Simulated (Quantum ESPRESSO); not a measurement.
## Bands by layer and vacuum level of monolayer Bi2Te3, strain +2 %

How far below the vacuum do the levels of monolayer Bi2Te3, strain +2 % lie, and where along the normal do they sit? Spin–orbit coupling is left out of the bands unless a step names it.

Calculated with Quantum ESPRESSO 7.5; DFT, PBEsol, plane waves, norm-conserving PseudoDojo pseudopotentials, scalar-relativistic.

## Step 1: Starting point

The cell holds 5 atoms: 3 Te and 2 Bi. Its edges and angles: a = 4.474 Å, b = 4.474 Å, c = 22.553 Å, α = 90.0°, β = 90.0°, γ = 120.0°. It derives from Bi2Te3. How the cell was made: sheets cut from a layered crystal; 1 sheet; biaxial strain (%): 2. Regions: L1, 1 atom (1 Te); L2, 1 atom (1 Bi); L3, 1 atom (1 Te); rest, 2 atoms (1 Bi and 1 Te). Vacuum lies along c.

## Step 2: Relaxing the atoms

Levels and vacuum steps follow bond lengths, so the atoms are relaxed first. A dispersion term is on.

Input file relax.in:

```
&control
  calculation = 'relax'
  prefix = 'pes'
  outdir = './tmp'
  pseudo_dir = './pp'
  tprnfor = .true.
  nstep = 45
  forc_conv_thr = 0.00117
/
&system
  ibrav = 0
  nat = 5
  ntyp = 2
  ecutwfc = 80.0
  ecutrho = 320.0
  occupations = 'smearing'
  nbnd = 47
  smearing = 'fd'
  degauss = 0.00147
  vdw_corr = 'dft-d3'
  dftd3_version = 4
/
&electrons
  conv_thr = 3e-08
  mixing_beta = 0.3
  electron_maxstep = 120
  mixing_mode = 'local-TF'
/
&ions
/
ATOMIC_SPECIES
Te 127.6000 Te.upf
Bi 208.9804 Bi.upf
CELL_PARAMETERS angstrom
 4.473720000 0.000000000 0.000000000
 -2.236860000 3.874355169 0.000000000
 0.000000000 0.000000000 22.553090333
ATOMIC_POSITIONS crystal
Te 0.333333333 0.666666667 0.667451339
Bi 0.000000000 0.000000000 0.590148769
Te 0.666666667 0.333333333 0.500000000
Bi 0.333333333 0.666666667 0.409851231
Te 0.000000000 0.000000000 0.332548661
K_POINTS automatic
6 6 1 0 0 0
```

On the command line:

```
> OMP_NUM_THREADS=1 mpirun -n 4 pw.x -nk 4 -in relax.in > relax.out
```

Output:

```text
Program PWSCF v.7.5 starts

     This program is part of the open-source Quantum ESPRESSO suite
     for quantum simulation of materials; please cite
         "P. Giannozzi et al., J. Phys.:Condens. Matter 21 395502 (2009);
         "P. Giannozzi et al., J. Phys.:Condens. Matter 29 465901 (2017);
         "P. Giannozzi et al., J. Chem. Phys. 152 154105 (2020);
          URL
     in publications or presentations arising from this work. More details at

     Parallel version (MPI & OpenMP), running on       4 processor cores
     Number of MPI processes:                 4
     Threads/MPI process:                     1

     MPI processes distributed on     1 nodes
     119674 MiB available memory on the printing compute node when the environment starts

     Current dimensions of program PWSCF are:
     Max number of different atomic species (ntypx) = 10
     Max number of k-points (npk) =  40000
     Max angular momentum in pseudopotentials (lmaxx) =  4
     Message from routine setup:
     using ibrav=0 with symmetry is DISCOURAGED, use correct ibrav instead

     K-points division:     npool     =       4
     Subspace diagonalization in iterative solution of the eigenvalue problem:
     a serial algorithm will be used

     G-vector sticks info
     --------------------
     sticks:   dense  smooth     PW     G-vecs:    dense   smooth      PW
     Sum        1573    1573    433               254775   254775   37473

     Using Slab Decomposition

     bravais-lattice index     =            0
     lattice parameter (alat)  =       8.4541  a.u.
     unit-cell volume          =    2637.9763 (a.u.)^3
     number of atoms/cell      =            5
     number of atomic types    =            2
     number of electrons       =        78.00
     number of Kohn-Sham states=           47
     kinetic-energy cutoff     =      80.0000  Ry
     charge density cutoff     =     320.0000  Ry
     scf convergence threshold =      3.0E-08
     mixing beta               =       0.3000
     number of iterations used =            8  local-TF  mixing
     energy convergence thresh.=      1.0E-04
     force convergence thresh. =      1.2E-03
     Exchange-correlation= PBESOL
                           (   1   4  10   8   0   0   0)
     nstep                     =           45

     celldm(1)=   8.454106  celldm(2)=   0.000000  celldm(3)=   0.000000
     celldm(4)=   0.000000  celldm(5)=   0.000000  celldm(6)=   0.000000

     crystal axes: (cart. coord. in units of alat)
               a(1) = (   1.000000   0.000000   0.000000 )
               a(2) = (  -0.500000   0.866025   0.000000 )
               a(3) = (   0.000000   0.000000   5.041239 )

     reciprocal axes: (cart. coord. in units 2 pi/alat)
               b(1) = (  1.000000  0.577350 -0.000000 )
               b(2) = (  0.000000  1.154701  0.000000 )
               b(3) = (  0.000000 -0.000000  0.198364 )

     PseudoPot. # 1 for Te read from file:
     ./pp/Te.upf
     Pseudo is Norm-conserving + core correction, Zval = 16.0
     Generated using ONCVPSP code by D. R. Hamann
     Using radial grid of 1294 points,  6 beta functions with:
                l(1) =   0
                l(2) =   0
                l(3) =   1
                l(4) =   1
                l(5) =   2
                l(6) =   2

     PseudoPot. # 2 for Bi read from file:
     ./pp/Bi.upf
     Pseudo is Norm-conserving + core correction, Zval = 15.0
     Generated using ONCVPSP code by D. R. Hamann
     Using radial grid of 1472 points,  6 beta functions with:
                l(1) =   0
                l(2) =   0
                l(3) =   1
                l(4) =   1
                l(5) =   2
                l(6) =   2

     atomic species   valence    mass     pseudopotential
     Te               16.00   127.60000     Te( 1.00)
     Bi               15.00   208.98040     Bi( 1.00)

     12 Sym. Ops., with inversion, found ( 6 have fractional translation)

   Cartesian axes

     site n.     atom                  positions (alat units)
         1        Te     tau(   1) = (  -0.0000000   0.5773503   3.3647815  )
         2        Bi     tau(   2) = (   0.0000000   0.0000000   2.9750808  )
         3        Te     tau(   3) = (   0.5000000   0.2886751   2.5206193  )
         4        Bi     tau(   4) = (  -0.0000000   0.5773503   2.0661579  )
         5        Te     tau(   5) = (   0.0000000   0.0000000   1.6764572  )

     --------------------------------------------
     DFT-D3 Dispersion Correction (3-body terms):
     --------------------------------------------
       Reference C6 values for interpolation:

         atom   Coordination number   C6
         Te         0.000           851.07
         Te         0.981           850.20
         Te         1.964           837.16
         Bi         0.000          1235.06
         Bi         0.982          1188.09
         Bi         1.966          1132.10
         Bi         2.950          1067.76

       Values used:

         atom   Coordination number  R0_AB[au]  C6      C8
         Te         2.681            3.676    837.16  84978.15
         Bi         4.987            3.890   1067.76 147315.96
         Te         4.322            3.676    837.16  84978.05
         Bi         4.987            3.890   1067.76 147315.96
         Te         2.681            3.676    837.16  84978.15

         Molecular C6 ( Ry / a.u.^6 ) =     23149.03

     number of k points=     7  Fermi-Dirac smearing, width (Ry)=  0.0015
                       cart. coord. in units 2pi/alat
        k(    1) = (   0.0000000   0.0000000   0.0000000), wk =   0.0555556
        k(    2) = (   0.0000000   0.1924501   0.0000000), wk =   0.3333333
        k(    3) = (   0.0000000   0.3849002   0.0000000), wk =   0.3333333
        k(    4) = (   0.0000000  -0.5773503   0.0000000), wk =   0.1666667
        k(    5) = (   0.1666667   0.2886751   0.0000000), wk =   0.3333333
        k(    6) = (   0.1666667   0.4811252   0.0000000), wk =   0.6666667
        k(    7) = (   0.3333333   0.5773503   0.0000000), wk =   0.1111111

     Dense  grid:   254775 G-vectors     FFT dimensions: (  54,  54, 243)

     Estimated max dynamical RAM per process >     387.96 MB

     Estimated total dynamical RAM >       1.33 GB

     Initial potential from superposition of free atoms

     starting charge      77.9979, renormalised to      78.0000

     negative rho (up, down):  4.970E-05 0.000E+00
     Starting wfcs are   45 randomized atomic wfcs +    2 random wfcs

     total cpu time spent up to now is        4.7 secs

     per-process dynamical memory:   230.4 Mb

[...]
Forces acting on atoms (cartesian axes, Ry/au):

[...]
atom    3 type  1   force =     0.00000000    0.00000000    0.00000000
     atom    4 type  2   force =     0.00000000    0.00000000    0.00140058
     atom    5 type  1   force =     0.00000000    0.00000000   -0.00187043

     Total force =     0.003305     Total SCF correction =     0.000112
     Energy error            =      3.2E-04 Ry
     Gradient error          =      1.9E-03 Ry/Bohr

     number of scf cycles    =  10
     number of bfgs steps    =   9

     energy             old  =    -955.9685406332 Ry
     energy             new  =    -955.9688627310 Ry

     CASE: energy            _new < energy            _old

     new trust radius        =       0.0113706867 bohr
     new conv_thr            =       0.0000000005 Ry

ATOMIC_POSITIONS (crystal)
[...]
Te               0.6666666670        0.3333333330        0.5000000000
Bi               0.3333333330        0.6666666670        0.4143951416
Te               0.0000000000        0.0000000000        0.3413628447

     XML data file
     NEW-OLD atomic charge density approx. for the potential

     negative rho (up, down):  3.576E-06 0.000E+00

     total cpu time spent up to now is     1207.0 secs

     per-process dynamical memory:   262.1 Mb

     Self-consistent Calculation

     iteration #  1     ecut=    80.00 Ry     beta= 0.30
     Davidson diagonalization with overlap
     ethr =  1.00E-06,  avg # of iterations =  5.0

     Threshold (ethr) on eigenvalues was too large:
     Diagonalizing with lowered threshold

     Davidson diagonalization with overlap
     ethr =  6.34E-09,  avg # of iterations =  3.9

     negative rho (up, down):  2.245E-06 0.000E+00

     total cpu time spent up to now is     1234.1 secs

     total energy              =    -955.96889100 Ry
     estimated scf accuracy    <       0.00000580 Ry

     iteration #  2     ecut=    80.00 Ry     beta= 0.30
     Davidson diagonalization with overlap
     ethr =  7.44E-09,  avg # of iterations =  1.0

     negative rho (up, down):  1.617E-07 0.000E+00

     total cpu time spent up to now is     1246.8 secs

     total energy              =    -955.96889002 Ry
     estimated scf accuracy    <       0.00000333 Ry

     iteration #  3     ecut=    80.00 Ry     beta= 0.30
     Davidson diagonalization with overlap
     ethr =  4.27E-09,  avg # of iterations =  1.9

     negative rho (up, down):  1.457E-08 0.000E+00

     total cpu time spent up to now is     1259.7 secs

     total energy              =    -955.96889038 Ry
     estimated scf accuracy    <       0.00000010 Ry

     iteration #  4     ecut=    80.00 Ry     beta= 0.30
     Davidson diagonalization with overlap
     ethr =  1.25E-10,  avg # of iterations =  2.0

     negative rho (up, down):  3.044E-08 0.000E+00

     total cpu time spent up to now is     1273.6 secs

     total energy              =    -955.96889039 Ry
     estimated scf accuracy    <       0.00000002 Ry

     iteration #  5     ecut=    80.00 Ry     beta= 0.30
     Davidson diagonalization with overlap
     ethr =  2.62E-11,  avg # of iterations =  2.0

     negative rho (up, down):  1.478E-08 0.000E+00

     total cpu time spent up to now is     1286.8 secs

     total energy              =    -955.96889039 Ry
     estimated scf accuracy    <          2.9E-09 Ry

     iteration #  6     ecut=    80.00 Ry     beta= 0.30
     Davidson diagonalization with overlap
     ethr =  3.76E-12,  avg # of iterations =  2.0

     total cpu time spent up to now is     1300.6 secs

     total energy              =    -955.96889039 Ry
     estimated scf accuracy    <          6.0E-10 Ry

     iteration #  7     ecut=    80.00 Ry     beta= 0.30
     Davidson diagonalization with overlap
     ethr =  7.74E-13,  avg # of iterations =  2.0

     total cpu time spent up to now is     1309.0 secs

     End of self-consistent calculation

          k = 0.0000 0.0000 0.0000 ( 31705 PWs)   bands (ev):

[...]
2.0494   2.0494   2.7218   3.1956   3.1956   5.6855   5.8418

          k = 0.0000 0.1925 0.0000 ( 31821 PWs)   bands (ev):

[...]
2.4403   2.6358   3.1068   3.5961   3.9459   5.5563   6.0071

          k = 0.0000 0.3849 0.0000 ( 31921 PWs)   bands (ev):

[...]
2.8775   3.2569   3.8116   4.3358   4.7734   5.1863   6.5299

          k = 0.0000-0.5774 0.0000 ( 31860 PWs)   bands (ev):

[...]
2.9621   3.2941   4.0129   4.5125   4.6611   5.5472   6.7195

          k = 0.1667 0.2887 0.0000 ( 31892 PWs)   bands (ev):

[...]
2.9791   2.9908   3.5400   4.5945   4.5967   5.6085   5.6643

          k = 0.1667 0.4811 0.0000 ( 31890 PWs)   bands (ev):

[...]
-21.8993 -21.8931 -21.8890 -21.8851 -21.8822 -21.8802 -21.8777 -21.8766
   -21.8749 -10.5635 -10.2161  -9.4758  -8.9590  -8.7089  -3.5219  -2.8203
    -2.3867  -2.1029  -1.5078  -1.1323  -0.1206   0.1567   0.4078   2.5468
     3.0274   3.3000   4.2090   4.8359   5.1442   5.3953   6.7270

          k = 0.3333 0.5774 0.0000 ( 31932 PWs)   bands (ev):

   -35.2772 -35.2770 -35.2770 -35.2596 -35.2596 -35.2534 -35.2534 -35.2533
   -35.2533 -35.2247 -35.2247 -35.2247 -35.2247 -35.2123 -35.2123 -21.8980
   -21.8980 -21.8978 -21.8911 -21.8809 -21.8809 -21.8796 -21.8783 -21.8775
   -21.8775  -9.8363  -9.8363  -9.5644  -9.3473  -9.3473  -3.4280  -2.9902
    -2.9902  -2.2745  -1.4673  -1.4673  -0.3033   0.3858   0.3858   2.9169
     3.3212   3.3212   4.7601   5.1618   5.1618   6.7553   6.7553

     the Fermi energy is     0.9257 ev

!    total energy              =    -955.96889039 Ry
     estimated scf accuracy    <          3.1E-10 Ry
     smearing contrib. (-TS)   =      -0.00000000 Ry
     internal energy E=F+TS    =    -955.96889039 Ry

     The total energy is F=E-TS. E is the sum of the following terms:
     one-electron contribution =   -3517.12191536 Ry
     hartree contribution      =    1769.23793868 Ry
     xc contribution           =    -232.06962535 Ry
     ewald contribution        =    1024.10098659 Ry
     DFT-D3 Dispersion         =      -0.11627495 Ry

     convergence has been achieved in   7 iterations

     Forces acting on atoms (cartesian axes, Ry/au):

     atom    1 type  1   force =     0.00000000   -0.00000000    0.00063196
     atom    2 type  2   force =     0.00000000    0.00000000   -0.00030853
     atom    3 type  1   force =     0.00000000    0.00000000    0.00000000
     atom    4 type  2   force =     0.00000000    0.00000000    0.00030853
     atom    5 type  1   force =    -0.00000000   -0.00000000   -0.00063196

     Total force =     0.000995     Total SCF correction =     0.000077
     Energy error            =      2.8E-05 Ry
     Gradient error          =      6.3E-04 Ry/Bohr

     bfgs converged in  11 scf cycles and  10 bfgs steps
     (criteria: energy <  1.0E-04 Ry, force <  1.2E-03 Ry/Bohr)

     End of BFGS Geometry Optimization

     Final energy             =    -955.9688903897 Ry

     File ./tmp/pes.bfgs deleted, as requested
Begin final coordinates

ATOMIC_POSITIONS (crystal)
Te               0.3333333330        0.6666666670        0.6586371553
Bi               0.0000000000       -0.0000000000        0.5856048584
Te               0.6666666670        0.3333333330        0.5000000000
Bi               0.3333333330        0.6666666670        0.4143951416
Te               0.0000000000        0.0000000000        0.3413628447
End final coordinates

     XML data file, charge density, pseudopotentials, collected wavefunctions

     Called by init_run:

     Called by electrons:

     Called by c_bands:

     Called by *egterg:

     Called by h_psi:
                                        0.00s GPU  (     730 calls)

     General routines

     Parallel routines

=------------------------------------------------------------------------------=
   JOB DONE.
=------------------------------------------------------------------------------=
```

Elapsed: 22 min, on 4 MPI ranks of Intel Xeon at 2.70GHz, shared host.

The steps of the relaxation:

| step | energy less that of the first step (eV) | largest force (eV/Å) |
| --- | --- | --- |
| 1 | 0.0000 | 0.5552 |
| 2 | -0.0124 | 0.4807 |
| 3 | -0.0237 | 0.4036 |
| 4 | -0.0368 | 0.2991 |
| 5 | -0.0504 | 0.2305 |
| 6 | -0.0616 | 0.3644 |
| 7 | -0.0681 | 0.3799 |
| 8 | -0.0777 | 0.3371 |
| 9 | -0.0899 | 0.1988 |
| 10 | -0.0943 | 0.0481 |
| 11 | -0.0947 | 0.0162 |

The atoms that moved most (Å):

| atom | dx | dy | dz | length |
| --- | --- | --- | --- | --- |
| Te1 | 0.000 | 0.000 | -0.199 | 0.199 |
| Te5 | 0.000 | 0.000 | 0.199 | 0.199 |
| Bi4 | 0.000 | 0.000 | 0.102 | 0.102 |
| Bi2 | 0.000 | 0.000 | -0.102 | 0.102 |

Final coordinates:

```xyz
5
Lattice="4.4737 0.0000 0.0000 -2.2369 3.8744 0.0000 0.0000 0.0000 22.5531" Properties=species:S:1:pos:R:3
Te    0.0000    2.5829   14.8543
Bi    0.0000    0.0000   13.2072
Te    2.2369    1.2915   11.2765
Bi    0.0000    2.5829    9.3459
Te    0.0000    0.0000    7.6988
```

Numbers from this step:

- free energy: -13006.6194 eV
- Fermi energy: 0.9257 eV
- gap on the k-mesh: 0.6694 eV

The relaxation ends 19 meV an atom lower, with a largest force of 0.016 eV/Å.

(Continued in part 2 of 3.)

[Logs are printed without paths, hosts, clocks, repeated set-up lines and the standing remarks that a program may print on its own settings, such as how far it seeks lower states.]

[Hosts, paths, dates, database ids (printed as entryN), source tags and the programs' standing remarks are cut or masked in the printed files.]

[Maps of the electrostatic potential energy from the unnamed code leave out the sawtooth potential of an applied field or a dipole correction, so their vacuum need not be flat; work functions include it.]
